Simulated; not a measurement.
Computed results, one entry a study.

```cif
data_srtl2o4
_symmetry_space_group_name_H-M 'Pnma'
_symmetry_Int_Tables_number 62
_cell_length_a 10.0188
_cell_length_b 3.4218
_cell_length_c 11.7518
_cell_angle_alpha 90.000
_cell_angle_beta 90.000
_cell_angle_gamma 90.000
_cell_volume 402.88
loop_
_atom_site_label
_atom_site_type_symbol
_atom_site_symmetry_multiplicity
_atom_site_Wyckoff_symbol
_atom_site_fract_x
_atom_site_fract_y
_atom_site_fract_z
_atom_site_occupancy
Sr1 Sr 4 c 0.74582 0.25000 0.84817 1
Tl1 Tl 4 c 0.07934 0.25000 0.39209 1
Tl2 Tl 4 c 0.07696 0.25000 0.89087 1
O1 O 4 c 0.08676 0.25000 0.07531 1
O2 O 4 c 0.98046 0.25000 0.72029 1
O3 O 4 c 0.37339 0.25000 0.02386 1
O4 O 4 c 0.21076 0.75000 0.81956 1
_calc_subject 'SrTl2O4 (Pnma) as a reference phase'
_calc_method 'plane-wave PAW DFT, PBEsol; relaxation of a reference phase for chemical potentials; PAW set soft_1'
_calc_program 'unnamed code'
_calc_settings 'cutoff 420 eV, 4×11×4 k-mesh, smearing width 0.05 eV, PAW set soft 1'
_calc_cost '1 run, 6.7 min in all on 4 threads of Arm Neoverse V2, shared host (the runs of this entry)'
_calc_formation_energy_from_sr_fcc_tl_hcp_and_o_o2_molecule '-1.387 eV/atom'
_calc_volume_per_atom_start_and_end '14.58 and 14.39 Å³'
_calc_cell_vectors_at_the_end_lengths '10.019, 3.422, 11.752 Å'
```

[Logs are printed without paths, hosts, clocks, repeated set-up lines and the standing remarks that a program may print on its own settings, such as how far it seeks lower states.]

[Hosts, paths, dates, database ids (printed as entryN), source tags and the programs' standing remarks are cut or masked in the printed files.]
